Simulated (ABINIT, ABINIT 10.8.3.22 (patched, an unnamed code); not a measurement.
# Quasiparticle gap of LaAlH6 (R-3m) in ABINIT

How does a plane-wave GW calculation on LaAlH6 (R-3m) run from the first input to the gap?

Method: PBEsol and many-body steps on it, plane waves, in ABINIT 10.8.3.22 (patched build).

## 1. The starting structure

It takes space group R-3m (No. 166, trigonal). Conventional cell: a = 6.516 Å, b = 6.516 Å, c = 6.291 Å, α = 90.00°, β = 90.00°, γ = 120.00°. Nearest to La lie 12 H at 2.44 Å. Al has 6 H at 1.72 Å nearest. H has 1 Al at 1.72 Å and 5 H at 2.29 to 2.44 Å and 2 La at 2.44 Å nearest. Farther neighbours are not listed.

The cell and positions are those that the Materials Project relaxed with its own functionals (PBE, PBE+U or r2SCAN), kept fixed. Spin-orbit coupling is left out unless a step names it.

## 2. Ground state

This step: ABINIT 10.8.3.22 (patched build); DFT, PBEsol, plane waves, norm-conserving pseudopotentials.

The ground-state density comes first.

run.abi

```
acell 3*1.0 Angstrom
rprim 
  3.258000458606 1.881007441796 2.097130288200
  -3.258000458606 1.881007441796 2.097130288200
  -0.000000000000 -3.762014883593 2.097130288200
ntypat 3
znucl 57 13 1
natom 8
typat 1 2 3 3 3 3 3 3
xred 
  0.500000000000 0.500000000000 0.500000000000
  0.000000000000 0.000000000000 0.000000000000
  0.939950120000 0.291822870000 0.291822870000
  0.291822870000 0.939950120000 0.291822870000
  0.291822870000 0.291822870000 0.939950120000
  0.060049880000 0.708177130000 0.708177130000
  0.708177130000 0.060049880000 0.708177130000
  0.708177130000 0.708177130000 0.060049880000
pp_dirpath "pseudos"
pseudos "La.upf, Al.upf, H.upf"
ecut 50
ngkpt 6 6 6
nshiftk 1
shiftk 0 0 0
kptopt 1
chksymbreak 0
nband 18
occopt 1
tolvrs 1e-10
nstep 60
prtwf 0
optforces 0
optstress 0
indata_prefix "in"
outdata_prefix "out"
tmpdata_prefix "tmp"
```

Launch:

```bash
$ abinit run.abi > log
```

Numbers of over 12 decimals in the logs are rounded to 6 here.

The log of the run:

```text
.Version 10.8.3.22 of ABINIT. v10.8.2 released Aug 2026.

 Symmetries : space group R-3 m (#166); Bravais hR (rhombohedral)
================================================================================
 Values of the parameters that define the memory need of the present run
     intxc =       0    ionmov =       0      iscf =       7    lmnmax =       8
     lnmax =       8     mgfft =      54  mpssoang =       4    mqgrid =    3001
     natom =       8  nloc_mem =       1    nspden =       1   nspinor =       1
    nsppol =       1      nsym =      12    n1xccc =    2501    ntypat =       3
    occopt =       1   xclevel =       2
-    mband =          18        mffmem =           1         mkmem =          32
       mpw =        8823          nfft =      157464          nkpt =          32
================================================================================
  Rough estimation (10% accuracy) of disk space for files :
================================================================================

--------------------------------------------------------------------------------
------------- Echo of variables that govern the present computation ------------
--------------------------------------------------------------------------------
 -outvars: echo values of preprocessed input variables --------
            acell      1.8897261259E+00  1.8897261259E+00  1.8897261259E+00 Bohr

      chksymbreak           0
             ecut      5.00000000E+01 Hartree
-          fftalg         112

              ixc     -116133
              kpt      0.00000000E+00  0.00000000E+00  0.00000000E+00
                       1.66666667E-01  0.00000000E+00  0.00000000E+00
                       3.33333333E-01  0.00000000E+00  0.00000000E+00
                       5.00000000E-01  0.00000000E+00  0.00000000E+00
                       1.66666667E-01  1.66666667E-01  0.00000000E+00
                       3.33333333E-01  1.66666667E-01  0.00000000E+00
                       5.00000000E-01  1.66666667E-01  0.00000000E+00
                      -3.33333333E-01  1.66666667E-01  0.00000000E+00
                      -1.66666667E-01  1.66666667E-01  0.00000000E+00
   [... 21 further rows ...]
                      -3.33333333E-01  5.00000000E-01  3.33333333E-01
                       5.00000000E-01  5.00000000E-01  5.00000000E-01
         kptrlatt        6    0    0      0    6    0      0    0    6
          kptrlen      4.88349112E+01
P           mkmem          32
            natom           8
            nband          18
            ngfft          54      54      54
             nkpt          32
            nstep          60
             nsym          12
           ntypat           3
              occ      2.000000  2.000000  2.000000  2.000000  2.000000  2.000000
                       2.000000  2.000000  2.000000  2.000000  0.000000  0.000000
                       0.000000  0.000000  0.000000  0.000000  0.000000  0.000000
        optforces           0
        optstress           0
            prtwf           0
            rprim      3.2580004586E+00  1.8810074418E+00  2.0971302882E+00
[...]
spgroup         166

           tolvrs      1.00000000E-10

             xred      5.0000000000E-01  5.0000000000E-01  5.0000000000E-01
[...]
znucl       57.00000   13.00000    1.00000

================================================================================

 chkinp: Checking input parameters for consistency.

================================================================================
== DATASET  1 ==================================================================
-   mpi_nproc: 1, omp_nthreads: -1 (-1 if OMP is not activated)

--- !DatasetInfo
iteration_state: {dtset: 1, }
dimensions: {natom: 8, nkpt: 32, mband: 18, nsppol: 1, nspinor: 1, nspden: 1, mpw: 8823, }
cutoff_energies: {ecut:  50.0, pawecutdg:  -1.0, }
electrons: {nelect:   2.00000000E+01, charge:   0.00000000E+00, occopt:   1.00000000E+00, tsmear:   1.00000000E-02, }

 Real(R)+Recip(G) space primitive vectors, cartesian coordinates (Bohr,Bohr^-1):
 R(1)=  6.1567286  3.5545889  3.9630019  G(1)=  0.0812120  0.0468877  0.0841113
 R(2)= -6.1567286  3.5545889  3.9630019  G(2)= -0.0812120  0.0468877  0.0841113
 R(3)=  0.0000000 -7.1091778  3.9630019  G(3)=  0.0000000 -0.0937755  0.0841113
 Unit cell volume ucvol=  5.2037320E+02 bohr^3
 Angles (23,13,12)=  9.83015991E+01  9.83015991E+01  9.83015991E+01 degrees

 getcut: wavevector=  0.0000  0.0000  0.0000  ngfft=  54  54  54
         ecut(hartree)=     50.000   => boxcut(ratio)=   2.08436

--- Pseudopotential description ------------------------------------------------
- La Generated using ONCVPSP code by D. R. Hamann
- 57.00000  11.00000  180301                  znucl, zion, pspdat
12 -116133 3 -1 1812                          pspcod,pspxc,lmax,lloc,mmax
     nproj     2     2     2     2
  pspatm : epsatm=   29.08531999
         --- l  ekb(1:nproj) -->
[...]
pspatm: atomic psp has been read  and splines computed

- Al Generated using ONCVPSP code by D. R. Hamann
- 13.00000   3.00000  180301                  znucl, zion, pspdat
12 -116133 2 -1 1876                          pspcod,pspxc,lmax,lloc,mmax
     nproj     2     2     2     0
  pspatm : epsatm=    0.68509285
         --- l  ekb(1:nproj) -->
[...]
pspatm: atomic psp has been read  and splines computed

- H Generated using ONCVPSP code by D. R. Hamann
-  1.00000   1.00000  180301                  znucl, zion, pspdat
12 -116133 1 -1 1180                          pspcod,pspxc,lmax,lloc,mmax
     nproj     2     1     0     0
  pspatm : epsatm=    0.35585368
         --- l  ekb(1:nproj) -->
[...]
1   -0.494138
 pspatm: atomic psp has been read  and splines computed

   6.38110698E+02                                ecore*ucvol(ha*bohr**3)
--------------------------------------------------------------------------------

_setup2: Arith. and geom. avg. npw (full set) are    8787.931    8787.917

================================================================================

--- !BeginCycle
iteration_state: {dtset: 1, }
solver: {iscf: 7, nstep: 60, nline: 4, wfoptalg: 0, }
tolerances: {tolvrs: 1.00E-10, }

     iter   Etot(hartree)      deltaE(h)  residm     vres2
 ETOT  1  -40.902684258729    -4.090E+01 5.523E-02 3.025E+02
 ETOT  2  -40.981702416052    -7.902E-02 8.184E-02 1.380E+01
 ETOT  3  -40.984648690869    -2.946E-03 8.194E-02 2.443E+00
 ETOT  4  -40.985500098822    -8.514E-04 3.652E-02 6.504E-02
 ETOT  5  -40.985767089659    -2.670E-04 6.072E-02 4.521E-01
 ETOT  6  -40.985900285773    -1.332E-04 3.700E-02 1.819E-01
 ETOT  7  -40.985921255681    -2.097E-05 8.150E-02 3.377E-01
 ETOT  8  -40.985934068671    -1.281E-05 2.553E-02 3.540E-01
 ETOT  9  -40.985963977036    -2.991E-05 2.802E-02 2.925E-03
 ETOT 10  -40.985967131313    -3.154E-06 1.099E-02 1.684E-03
[...]
ETOT 22  -40.985968897148    -5.918E-11 6.178E-03 1.528E-08
 ETOT 23  -40.985968897167    -1.981E-11 3.744E-03 8.771E-09
 ETOT 24  -40.985968897178    -1.068E-11 5.020E-03 2.481E-09
 ETOT 25  -40.985968897182    -3.894E-12 5.581E-03 2.726E-10
 ETOT 26  -40.985968897184    -1.741E-12 4.026E-03 9.032E-11

 At SCF step   26       vres2   =  9.03E-11 < tolvrs=  1.00E-10 =>converged.

--- !ResultsGS
iteration_state: {dtset: 1, }
comment   : Summary of ground state results
lattice_vectors:
- [  6.1567286,   3.5545889,   3.9630019, ]
- [ -6.1567286,   3.5545889,   3.9630019, ]
- [ -0.0000000,  -7.1091778,   3.9630019, ]
lattice_lengths: [   8.13915,    8.13915,    8.13915, ]
lattice_angles: [ 98.302,  98.302,  98.302, ] # degrees, (23, 13, 12)
lattice_volume:   5.2037320E+02
convergence: {deltae: -1.741E-12, res2:  9.032E-11, residm:  4.026E-03, diffor:  0.000E+00, }
etotal    :  -4.09859689E+01
entropy   :   0.00000000E+00
fermie    :   1.37704374E-01
cartesian_stress_tensor: null
pressure_GPa: null
xred      :
- [  5.0000E-01,   5.0000E-01,   5.0000E-01, La]
- [  0.0000E+00,   0.0000E+00,   0.0000E+00, Al]
- [  9.3995E-01,   2.9182E-01,   2.9182E-01,  H]
- [  2.9182E-01,   9.3995E-01,   2.9182E-01,  H]
- [  2.9182E-01,   2.9182E-01,   9.3995E-01,  H]
- [  6.0050E-02,   7.0818E-01,   7.0818E-01,  H]
- [  7.0818E-01,   6.0050E-02,   7.0818E-01,  H]
- [  7.0818E-01,   7.0818E-01,   6.0050E-02,  H]
cartesian_forces: null
force_length_stats: {min: null, max: null, mean: null, }

 Integrated electronic density in atomic spheres:
 ------------------------------------------------
 Atom  Sphere_radius  Integrated_density
[...]
================================================================================

 ----iterations are completed or convergence reached----

 Mean square residual over all n,k,spin=   48.416E-06; max=  40.265E-04
 reduced coordinates (array xred) for    8 atoms
[...]
0.291822870000      0.939950120000      0.291822870000
       0.291822870000      0.291822870000      0.939950120000
       0.060049880000      0.708177130000      0.708177130000
       0.708177130000      0.060049880000      0.708177130000
       0.708177130000      0.708177130000      0.060049880000
 rms dE/dt=  0.0000E+00; max dE/dt=  0.0000E+00; dE/dt below (all hartree)
    1       0.000000000000      0.000000000000      0.000000000000
    2       0.000000000000      0.000000000000      0.000000000000
    3       0.000000000000      0.000000000000      0.000000000000
    4       0.000000000000      0.000000000000      0.000000000000
    5       0.000000000000      0.000000000000      0.000000000000
    6       0.000000000000      0.000000000000      0.000000000000
    7       0.000000000000      0.000000000000      0.000000000000
    8       0.000000000000      0.000000000000      0.000000000000

 cartesian coordinates (angstrom) at end:
    1      0.000000    -5e-13     3.145695
    2      0.000000     0.000000     0.000000
    3      2.111599     1.219132     3.195179
    4     -2.111599     1.219132     3.195179
    5     -0.000000    -2.438264     3.195179
    6     -2.111599    -1.219132     3.096212
    7      2.111599    -1.219132     3.096212
    8      0.000000     2.438264     3.096212
 length scales=  1.889726125908  1.889726125908  1.889726125908 bohr
              =  1.000000000000  1.000000000000  1.000000000000 angstroms
 prteigrs : about to open file out_EIG
 Fermi (or HOMO) energy (hartree) =   0.13770   Average Vxc (hartree)=  -0.35684
 Eigenvalues (hartree) for nkpt=  32  k points:
 kpt#   1, nband= 18, wtk=  0.00463, kpt=  0.0000  0.0000  0.0000 (reduced coord)
  -1.00644   -0.41264   -0.40327   -0.40327   -0.14945    0.05403    0.05403    0.07225
   0.07225    0.07624    0.22231    0.26524    0.26965    0.27233    0.27507    0.27632
   0.27633    0.28283
 prteigrs : prtvol=0 or 1, do not print more k-points.

--- !EnergyTerms
iteration_state     : {dtset: 1, }
comment             : Components of total free energy in Hartree
kinetic             :  1.28807234754540E+01
hartree             :  5.05020772129544E+00
xc                  : -1.15298583804948E+01
Ewald energy        : -3.15544656766403E+01
psp_core            :  1.22625588805450E+00
local_psp           : -2.05468534005345E+01
non_local_psp       :  3.48802147568182E+00
total_energy        : -4.09859688971838E+01
total_energy_eV     : -1.11528503032703E+03
band_energy         : -4.13339082942367E+00

== END DATASET(S) ==============================================================
================================================================================

 -outvars: echo values of variables after computation  --------
           etotal     -4.0985968897E+01
            nband          18
             nkpt          32
          spgroup         166
 [... the other variables as echoed above ...]

 Calculation completed.
```

The job ended after 7.5 min (1 MPI rank of Arm Neoverse V1, shared host; peak memory 0.18 GiB).

This step gave:

| Property | Result |
| --- | --- |
| total energy | -1115.2850 eV |
| gap | 2.302 eV |
| k of the valence top | 0.5, 0, 0 |
| k of the conduction bottom | 0, 0, 0 |
| least direct gap | 2.916 eV |

The gap is indirect, with the least direct gap 0.61 eV higher.

## 3. Empty states on the mesh, 2×2×2 mesh, 51 bands

The sums over transitions need many empty states on a uniform mesh; this step solves for them.

Edit run.abi of step 2 so:

```diff
@@ -21,3 +21,3 @@
 ecut 50
-ngkpt 6 6 6
+ngkpt 2 2 2
 nshiftk 1
@@ -26,9 +26,10 @@
 chksymbreak 0
-nband 18
-occopt 1
-tolvrs 1e-10
+iscf -2
+irdden 1
+istwfk *1
+nband 51
+nbdbuf 4
+tolwfr 1e-09
 nstep 60
-prtwf 0
-optforces 0
-optstress 0
+prtvol 0
 indata_prefix "in"
```

Launch:

```bash
$ abinit run.abi > log
```

The log of the run:

```text
.Version 10.8.3.22 of ABINIT. v10.8.2 released Aug 2026.

 Symmetries : space group R-3 m (#166); Bravais hR (rhombohedral)
[... echo of the input left out ...]
== DATASET  1 ==================================================================
-   mpi_nproc: 1, omp_nthreads: -1 (-1 if OMP is not activated)

--- !DatasetInfo
iteration_state: {dtset: 1, }
dimensions: {natom: 8, nkpt: 4, mband: 51, nsppol: 1, nspinor: 1, nspden: 1, mpw: 8790, }
cutoff_energies: {ecut:  50.0, pawecutdg:  -1.0, }
electrons: {nelect:   2.00000000E+01, charge:   0.00000000E+00, occopt:   1.00000000E+00, tsmear:   1.00000000E-02, }

 Real(R)+Recip(G) space primitive vectors, cartesian coordinates (Bohr,Bohr^-1):
 R(1)=  6.1567286  3.5545889  3.9630019  G(1)=  0.0812120  0.0468877  0.0841113
 R(2)= -6.1567286  3.5545889  3.9630019  G(2)= -0.0812120  0.0468877  0.0841113
 R(3)=  0.0000000 -7.1091778  3.9630019  G(3)=  0.0000000 -0.0937755  0.0841113
 Unit cell volume ucvol=  5.2037320E+02 bohr^3
 Angles (23,13,12)=  9.83015991E+01  9.83015991E+01  9.83015991E+01 degrees

 getcut: wavevector=  0.0000  0.0000  0.0000  ngfft=  54  54  54
         ecut(hartree)=     50.000   => boxcut(ratio)=   2.08436

--- Pseudopotential description ------------------------------------------------
- La Generated using ONCVPSP code by D. R. Hamann
- 57.00000  11.00000  180301                  znucl, zion, pspdat
12 -116133 3 -1 1812                          pspcod,pspxc,lmax,lloc,mmax
     nproj     2     2     2     2
  pspatm : epsatm=   29.08531999
         --- l  ekb(1:nproj) -->
             0    6.695600    0.639047
             1    6.383649    1.151322
             2    3.612966    0.847811
[...]
pspatm: atomic psp has been read  and splines computed

- Al Generated using ONCVPSP code by D. R. Hamann
- 13.00000   3.00000  180301                  znucl, zion, pspdat
12 -116133 2 -1 1876                          pspcod,pspxc,lmax,lloc,mmax
     nproj     2     2     2     0
  pspatm : epsatm=    0.68509285
         --- l  ekb(1:nproj) -->
[...]
pspatm: atomic psp has been read  and splines computed

- H Generated using ONCVPSP code by D. R. Hamann
-  1.00000   1.00000  180301                  znucl, zion, pspdat
12 -116133 1 -1 1180                          pspcod,pspxc,lmax,lloc,mmax
     nproj     2     1     0     0
  pspatm : epsatm=    0.35585368
         --- l  ekb(1:nproj) -->
[...]
1   -0.494138
 pspatm: atomic psp has been read  and splines computed

--------------------------------------------------------------------------------

================================================================================
 prteigrs : about to open file out_EIG
 Non-SCF case, kpt    1 (  0.00000  0.00000  0.00000), residuals and eigenvalues=
  6.12E-10  3.35E-10  3.12E-10  4.41E-10  3.85E-10  4.48E-10  6.76E-10  4.47E-10
  9.58E-10  7.08E-10  2.11E-10  6.99E-10  5.22E-10  6.18E-10  9.70E-10  5.30E-10
  9.73E-10  5.75E-10  4.66E-10  4.56E-10  5.22E-10  6.29E-10  6.85E-10  5.33E-10
[...]
-1.0064E+00 -4.1264E-01 -4.0327E-01 -4.0327E-01 -1.4945E-01  5.4033E-02
  5.4033E-02  7.2249E-02  7.2249E-02  7.6236E-02  2.2231E-01  2.6522E-01
  2.6855E-01  2.7075E-01  2.7075E-01  2.7631E-01  2.7631E-01  2.8199E-01
[...]
9.0729E-01  9.0729E-01  9.1678E-01  9.9279E-01  9.9279E-01  1.0039E+00
  1.0759E+00  1.0759E+00  1.0804E+00  1.1156E+00  1.1156E+00  1.1307E+00
[...]
prteigrs : prtvol=0 or 1, do not print more k-points.

--- !ResultsGS
iteration_state: {dtset: 1, }
comment   : Summary of ground state results
lattice_vectors:
- [  6.1567286,   3.5545889,   3.9630019, ]
- [ -6.1567286,   3.5545889,   3.9630019, ]
- [ -0.0000000,  -7.1091778,   3.9630019, ]
lattice_lengths: [   8.13915,    8.13915,    8.13915, ]
lattice_angles: [ 98.302,  98.302,  98.302, ] # degrees, (23, 13, 12)
lattice_volume:   5.2037320E+02
convergence: {deltae:  0.000E+00, res2:  0.000E+00, residm:  9.898E-10, diffor:  0.000E+00, }
etotal    :  -4.09859689E+01
entropy   :   0.00000000E+00
fermie    :   1.37704374E-01
cartesian_stress_tensor: null
pressure_GPa: null
xred      :
- [  5.0000E-01,   5.0000E-01,   5.0000E-01, La]
- [  0.0000E+00,   0.0000E+00,   0.0000E+00, Al]
- [  9.3995E-01,   2.9182E-01,   2.9182E-01,  H]
- [  2.9182E-01,   9.3995E-01,   2.9182E-01,  H]
- [  2.9182E-01,   2.9182E-01,   9.3995E-01,  H]
- [  6.0050E-02,   7.0818E-01,   7.0818E-01,  H]
- [  7.0818E-01,   6.0050E-02,   7.0818E-01,  H]
- [  7.0818E-01,   7.0818E-01,   6.0050E-02,  H]
cartesian_forces: null
force_length_stats: {min: null, max: null, mean: null, }

 Integrated electronic density in atomic spheres:
 ------------------------------------------------
 Atom  Sphere_radius  Integrated_density
[...]
================================================================================

 ----iterations are completed or convergence reached----

 Mean square residual over all n,k,spin=   57.464E-11; max=  98.984E-11
 reduced coordinates (array xred) for    8 atoms
[...]
0.708177130000      0.708177130000      0.060049880000

 cartesian coordinates (angstrom) at end:
    1      0.000000    -5e-13     3.145695
    2      0.000000     0.000000     0.000000
    3      2.111599     1.219132     3.195179
[...]
7      2.111599    -1.219132     3.096212
    8      0.000000     2.438264     3.096212
 length scales=  1.889726125908  1.889726125908  1.889726125908 bohr
              =  1.000000000000  1.000000000000  1.000000000000 angstroms
 prteigrs : about to open file out_EIG
 Eigenvalues (hartree) for nkpt=   4  k points:
 kpt#   1, nband= 51, wtk=  0.12500, kpt=  0.0000  0.0000  0.0000 (reduced coord)
[...]
0.77674    0.77674    0.82199    0.84150    0.90729    0.90729    0.91678    0.99279
   0.99279    1.00388    1.07587    1.07587    1.08035    1.11562    1.11562    1.13074
   1.15945    1.15954    1.17554
 prteigrs : prtvol=0 or 1, do not print more k-points.

== END DATASET(S) ==============================================================
================================================================================

 -outvars: echo values of variables after computation  --------
            nband          51
             nkpt           4
          spgroup         166
 [... the other variables as echoed above ...]

 Calculation completed.
```

The job ended after 56 s (1 MPI rank; peak memory 0.1 GiB).

Numbers from this step:

* gap: 2.302 eV
* k of the valence top: 0.5, 0, 0
* k of the conduction bottom: 0, 0, 0
* least direct gap: 3.039 eV
* k points computed: 4
* lowest point of the top converged band, above the valence top: 24.76 eV

On this mesh the gap is 2.302 eV.

[end of part 1 of 2]

[Paths, hosts, dates, memory and timing lines, banners, echoed tables and standing remarks are left out of the program output.]

[Logs are printed without paths, hosts, clocks, repeated set-up lines and the standing remarks that a program may print on its own settings, such as how far it seeks lower states.]

[Runs of the session that timed out or met a known fault of the program may be left out.]

[Hosts, paths, dates, database ids (printed as entryN), source tags and the programs' standing remarks are cut or masked in the printed files.]

[G0W0 gaps are taken among the corrected bands and points alone; a level outside them can change the order at an edge.]

[Where the unnamed code stands beside ABINIT at settings called matched, ABINIT's density can come from a denser mesh and the files from another edition; pairs whose starting gaps differed by over 0.03 eV were left out, so agreement reads better than it is.]
